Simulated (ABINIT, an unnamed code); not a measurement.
# MoSe2 (P6_3/mmc): G0W0 with ABINIT, start to end, part 2 of 2

How does a plane-wave GW calculation on MoSe2 (P6_3/mmc) run from the first input to the gap?

ABINIT 10.8.3; PBE and many-body steps on it, plane waves. Known limits of the many-body steps: not at the basis limit; no spin-orbit coupling; coarse k mesh.

So far. Step 2 (Ground state): The gap is indirect, with the least direct gap 0.48 eV higher. Step 3 (Empty states on the mesh, 3×3×1 mesh, 186 bands): On this mesh the gap is 0.893 eV.

The database entry behind the starting cell has ideal inner coordinates that were not refined, so it need not match the best structure at ambient conditions.

## 4. Screening, 3×3×1 mesh, 170 bands, screening to 119.7 eV

The RPA dielectric matrix is built and inverted for each q.

This step: RPA screening on PBE, plane waves, norm-conserving pseudopotentials.

File run.abi:

```
acell 3*1.0 Angstrom
rprim 
  3.287999999975 0.000000000006 0.000000000000
  -1.643999999993 2.847491527619 0.000000000000
  0.000000000000 0.000000000000 12.900000000000
ntypat 2
znucl 42 34
natom 6
typat 1 1 2 2 2 2
xred 
  0.333333333333 0.666666666667 0.250000000000
  0.666666666667 0.333333333333 0.750000000000
  0.333333333333 0.666666666667 0.625000000000
  0.666666666667 0.333333333333 0.125000000000
  0.333333333333 0.666666666667 0.875000000000
  0.666666666667 0.333333333333 0.375000000000
pp_dirpath "pseudos"
pseudos "Mo.upf, Se.upf"
ecut 48
ngkpt 3 3 1
nshiftk 1
shiftk 0 0 0
kptopt 1
chksymbreak 0
istwfk *1
occopt 1
irdwfk 1
optdriver 3
nband 170
ecuteps 4.4
inclvkb 2
awtr 1
symchi 1
indata_prefix "in"
outdata_prefix "out"
tmpdata_prefix "tmp"
```

Run with:

```sh
> OMP_NUM_THREADS=1 mpirun -n 8 abinit run.abi > log
```

Numbers of over 12 decimals in the logs are rounded to 6 here.

The log of the run:

```text
.Version 10.8.3 of ABINIT. v10.8.2 released Aug 2026.

 Symmetries : space group P6_3/m m c (#194); Bravais hP (primitive hexag.)
[... echo of the input left out ...]
== DATASET  1 ==================================================================
-   mpi_nproc: 8, omp_nthreads: 1 (-1 if OMP is not activated)

--- !DatasetInfo
iteration_state: {dtset: 1, }
dimensions: {natom: 6, nkpt: 3, mband: 170, nsppol: 1, nspinor: 1, nspden: 1, mpw: 12966, }
cutoff_energies: {ecut:  48.0, pawecutdg:  -1.0, }
electrons: {nelect:   1.24000000E+02, charge:   0.00000000E+00, occopt:   1.00000000E+00, tsmear:   1.00000000E-02, }

 SCREENING: Calculation of the susceptibility and dielectric matrices

 Based on a program developped by R.W. Godby, V. Olevano, G. Onida, and L. Reining.
 Incorporated in ABINIT by V. Olevano, G.-M. Rignanese, and M. Torrent.
.Using double precision arithmetic ; gwpc =  8

[... cell and pseudopotentials left out ...]
--------------------------------------------------------------------------------

 ==== K-mesh for the wavefunctions ====
 Number of points in the irreducible wedge :     3
[... list of points left out ...]
 Together with 24 symmetry operations and time-reversal symmetry
 yields     9 points in the full Brillouin Zone.

 ==== Q-mesh for the screening function ====
 Number of points in the irreducible wedge :     3
[... list of points left out ...]
 Together with 24 symmetry operations and time-reversal symmetry
 yields     9 points in the full Brillouin Zone.

 setmesh: FFT mesh size selected  =    24x   24x  100
          total number of points  =        57600

 vcoul_init : cutoff-mode = AUXILIARY_FUNCTION
 q-points for optical limit:   1
     1)      0.000010    0.000020    0.000030

- screening: taking advantage of time-reversal symmetry
- Maximum band index for partially occupied states nbvw = 62
- Remaining bands to be divided among processors   nbcw = 108
- Number of bands treated by each node ~13

 Number of electrons calculated from density =  124.0000; Expected =  124.0000
 average of density, n =  0.152139
 r_s =    1.1620
 omega_plasma =   37.6250 [eV]

 calculating chi0 at frequencies [eV] :
  1    0.000000E+00    0.000000E+00
  2    0.000000E+00    3.762497E+01

--------------------------------------------------------------------------------
  q-point number  1        q = ( 0.000000, 0.000000, 0.000000) [r.l.u.]
--------------------------------------------------------------------------------
[... chi0 elements left out ...]
 For q-point:  0.000010 0.000020 0.000030
  dielectric constant =  18.6714
  dielectric constant without local fields =  21.0158

  Average fulfillment of the sum rule on Im[epsilon] for q-point    1 :     37.87  [%]
[... wings left out ...]
  q-point number  2        q = ( 0.333333, 0.000000, 0.000000) [r.l.u.]
--------------------------------------------------------------------------------
[... chi0 elements left out ...]
  Average fulfillment of the sum rule on Im[epsilon] for q-point    2 :     35.88  [%]

 [... 1 further q-points ...]
```

Numbers from this step:

```
ε∞ with local fields, on this mesh, along the program's q direction : 18.67
the same without local fields                                       : 21.02
plasma frequency                                                    : 37.62 eV
plane waves in the screening matrix                                 : 341
```

Local fields lower ε∞ by 11 %. On a Γ-centred mesh this coarse the value itself is usually too large, while a short band sum pulls it down.

## 5. Self-energy, 3×3×1 mesh, 170 bands, screening to 119.7 eV

The self-energy is evaluated for the states that the input lists, and the levels follow from it, in one-shot runs by the linearised quasiparticle equation.

This step: G0W0 on PBE, plane waves, norm-conserving pseudopotentials.

Changes to run.abi since step 4:

```diff
@@ -27,8 +27,17 @@
 irdwfk 1
-optdriver 3
+optdriver 4
 nband 170
+gwcalctyp 0
+ecutsigx 48
+symsigma 1
+nkptgw 2
+kptgw 
+  0.0000000000 0.0000000000 0.0000000000
+  0.3333333333 0.3333333333 0.0000000000
+bdgw 
+  61 64
+  61 64
 ecuteps 4.4
-inclvkb 2
-awtr 1
-symchi 1
+irdscr 1
+ppmodel 1
 indata_prefix "in"
```

The log of the run:

```text
.Version 10.8.3 of ABINIT. v10.8.2 released Aug 2026.

 Symmetries : space group P6_3/m m c (#194); Bravais hP (primitive hexag.)
[... echo of the input left out ...]
== DATASET  1 ==================================================================
-   mpi_nproc: 8, omp_nthreads: 1 (-1 if OMP is not activated)

--- !DatasetInfo
iteration_state: {dtset: 1, }
dimensions: {natom: 6, nkpt: 3, mband: 170, nsppol: 1, nspinor: 1, nspden: 1, mpw: 12966, }
cutoff_energies: {ecut:  48.0, pawecutdg:  -1.0, }
electrons: {nelect:   1.24000000E+02, charge:   0.00000000E+00, occopt:   1.00000000E+00, tsmear:   1.00000000E-02, }

 SIGMA: Calculation of the GW corrections

 Based on a program developped by R.W. Godby, V. Olevano, G. Onida, and L. Reining.
 Incorporated in ABINIT by V. Olevano, G.-M. Rignanese, and M. Torrent.
.Using double precision arithmetic ; gwpc =  8

[... cell and pseudopotentials left out ...]
--------------------------------------------------------------------------------

 ==== K-mesh for the wavefunctions ====
 Number of points in the irreducible wedge :     3
[... list of points left out ...]
 Together with 24 symmetry operations and time-reversal symmetry
 yields     9 points in the full Brillouin Zone.

 ==== Q-mesh for screening function ====
 Number of points in the irreducible wedge :     3
[... list of points left out ...]
 Together with 24 symmetry operations and time-reversal symmetry
 yields     9 points in the full Brillouin Zone.

 vcoul_init : cutoff-mode = AUXILIARY_FUNCTION
 q-points for optical limit:   1
     1)      0.000010    0.000020    0.000030
 setmesh: FFT mesh size selected  =    36x   36x  160
          total number of points  =       207360

 Number of electrons calculated from density =  124.0000; Expected =  124.0000
 average of density, n =  0.152139
 r_s =    1.1620
 omega_plasma =   37.6250 [eV]

 === KS Band Gaps ===
  >>>> For spin  1
   Minimum direct gap =   1.3759 [eV], located at k-point      :   0.3333  0.3333  0.0000
   Fundamental gap    =   0.8933 [eV], Top of valence bands at :   0.0000  0.0000  0.0000
                                       Bottom of conduction at :   0.3333  0.3333  0.0000
 SIGMA fundamental parameters:
 PLASMON POLE MODEL  1
 number of plane-waves for SigmaX                12965
 number of plane-waves for SigmaC and W            341
 number of plane-waves for wavefunctions         12965
 number of bands                                   170
 number of independent spin polarizations            1
 number of spinorial components                      1
 number of k-points in IBZ                           3
 number of q-points in IBZ                           3
 number of symmetry operations                      24
 number of k-points in BZ                            9
 number of q-points in BZ                            9
 number of frequencies for dSigma/dE                 9
 frequency step for dSigma/dE [eV]                0.25
 number of omega for Sigma on real axis              0
 max omega for Sigma on real axis  [eV]           0.00
 zcut for avoiding poles [eV]                     0.10

 EPSILON^-1 parameters (SCR file):
 dimension of the eps^-1 matrix on file            341
 dimension of the eps^-1 matrix used               341
 number of plane-waves for wavefunctions         12965
 number of bands                                   170
 number of q-points in IBZ                           3
 number of frequencies                               2
 number of real frequencies                          1
 number of imag frequencies                          1

 matrix elements of self-energy operator (all in [eV])

 Perturbative Calculation

--- !SelfEnergy_ee
iteration_state: {dtset: 1, }
kpoint     : [   0.000,    0.000,    0.000, ]
spin       : 1
KS_gap     :    2.414
QP_gap     :    2.876
Delta_QP_KS:    0.462
data: !SigmaeeData |
     Band     E0 <VxcDFT>   SigX SigC(E0)      Z dSigC/dE  Sig(E)    E-E0       E
       61   8.363 -14.845 -17.268   2.362   0.800  -0.250 -14.894  -0.049   8.314
       62   9.239 -16.940 -17.760   1.297   0.786  -0.272 -16.565   0.374   9.613
       63  11.653 -16.438 -11.846  -3.541   0.795  -0.258 -15.602   0.836  12.489
       64  11.653 -16.438 -11.846  -3.541   0.795  -0.258 -15.602   0.836  12.489

--- !SelfEnergy_ee
iteration_state: {dtset: 1, }
kpoint     : [   0.333,    0.333,    0.000, ]
spin       : 1
KS_gap     :    1.376
QP_gap     :    1.965
Delta_QP_KS:    0.589
data: !SigmaeeData |
     Band     E0 <VxcDFT>   SigX SigC(E0)      Z dSigC/dE  Sig(E)    E-E0       E
       61   8.583 -16.294 -17.494   1.599   0.785  -0.273 -15.981   0.313   8.896
       62   8.756 -16.800 -17.932   1.603   0.785  -0.275 -16.431   0.369   9.125
       63  10.132 -17.558 -12.754  -3.578   0.781  -0.281 -16.601   0.958  11.090
       64  10.132 -17.558 -12.754  -3.578   0.781  -0.281 -16.601   0.958  11.090

== END DATASET(S) ==============================================================
================================================================================

 -outvars: echo values of variables after computation  --------
           etotal      0.0000000000E+00
            nband         170
             nkpt           3
          spgroup         194
 [... the other variables as echoed above ...]

 Calculation completed.
```

This step gave:

| Quantity | Value |
| --- | --- |
| G0W0 gap on the points computed | 1.477 eV |
| starting gap on the mesh | 0.8933 eV |
| k of the valence top | 0, 0, 0 |
| k of the conduction bottom | 0.3333, 0.3333, 0 |
| Z at the valence top | 0.786 |
| Z at the conduction bottom | 0.781 |
| least direct G0W0 gap on the computed points | 1.965 eV |

The gap on the mesh goes from 0.89 eV to 1.48 eV, a correction of +0.58 eV.

Limits: finite bands, cutoff and mesh; no spin-orbit coupling; coarse k mesh. v1 is the top filled band, c1 the lowest empty one. The levels before and after the correction (eV, zero at the valence-band top of each column):

```csv
,conduction bottom,valence top
Kohn-Sham,0.89,0.00
G0W0,1.48,0.00
```

```csv
,level,energy (eV)
Kohn-Sham,Γ v2,-0.875
Kohn-Sham,Γ v1,0.000
Kohn-Sham,Γ c1-c2,2.414
Kohn-Sham,(0.333 0.333 0) v2,-0.656
Kohn-Sham,(0.333 0.333 0) v1,-0.482
Kohn-Sham,(0.333 0.333 0) c1-c2,0.893
G0W0,Γ v2,-1.299
G0W0,Γ v1,0.000
G0W0,Γ c1-c2,2.876
G0W0,(0.333 0.333 0) v2,-0.717
G0W0,(0.333 0.333 0) v1,-0.488
G0W0,(0.333 0.333 0) c1-c2,1.477
```

## 7. Outcome

| Property | Result |
| --- | --- |
| PBE gap | 0.89 eV, indirect |
| G0W0 gap on the mesh | 1.48 eV |
| GW settings | 3×3×1 mesh, 170 bands, screening to 119.7 eV, Godby-Needs plasmon pole |
| known limits | not at the basis limit; no spin-orbit coupling; coarse k mesh |

G0W0 moves the gap on the mesh from 0.89 eV to 1.48 eV (+0.58 eV), with Z of 0.79 and 0.78 at the edges. Local fields lower the RPA ε∞ on this mesh from 21.02 to 18.67; a Γ-centred mesh this coarse tends to raise both, most where the direct gap is narrow, while a short band sum lowers them. Only 2 of the mesh's irreducible points were corrected, so a valley elsewhere could overtake. Bands and cutoff are finite, so the gap is not at the basis limit. The miss can reach some tenths of an eV and take either sign; the mesh is an error of its own. In the G0W0 run levels were corrected at 2 k points alone, so a gap called «on the mesh» is the least over those, and an edge elsewhere would be missed. The 3×3×1 mesh is coarse for this cell, which bears on the long-range parts of exchange and screening. The many-body steps are scalar-relativistic: spin-orbit coupling is not in them.

[Paths, hosts, dates, memory and timing lines, banners, echoed tables and standing remarks are left out of the program output.]

[Logs are printed without paths, hosts, clocks, repeated set-up lines and the standing remarks that a program may print on its own settings, such as how far it seeks lower states.]

[Runs of the session that timed out or met a known fault of the program may be left out.]

[Hosts, paths, dates, database ids (printed as entryN), source tags and the programs' standing remarks are cut or masked in the printed files.]

[G0W0 gaps are taken among the corrected bands and points alone; a level outside them can change the order at an edge.]

[Where the unnamed code stands beside ABINIT at settings called matched, ABINIT's density can come from a denser mesh and the files from another edition; pairs whose starting gaps differed by over 0.03 eV were left out, so agreement reads better than it is.]
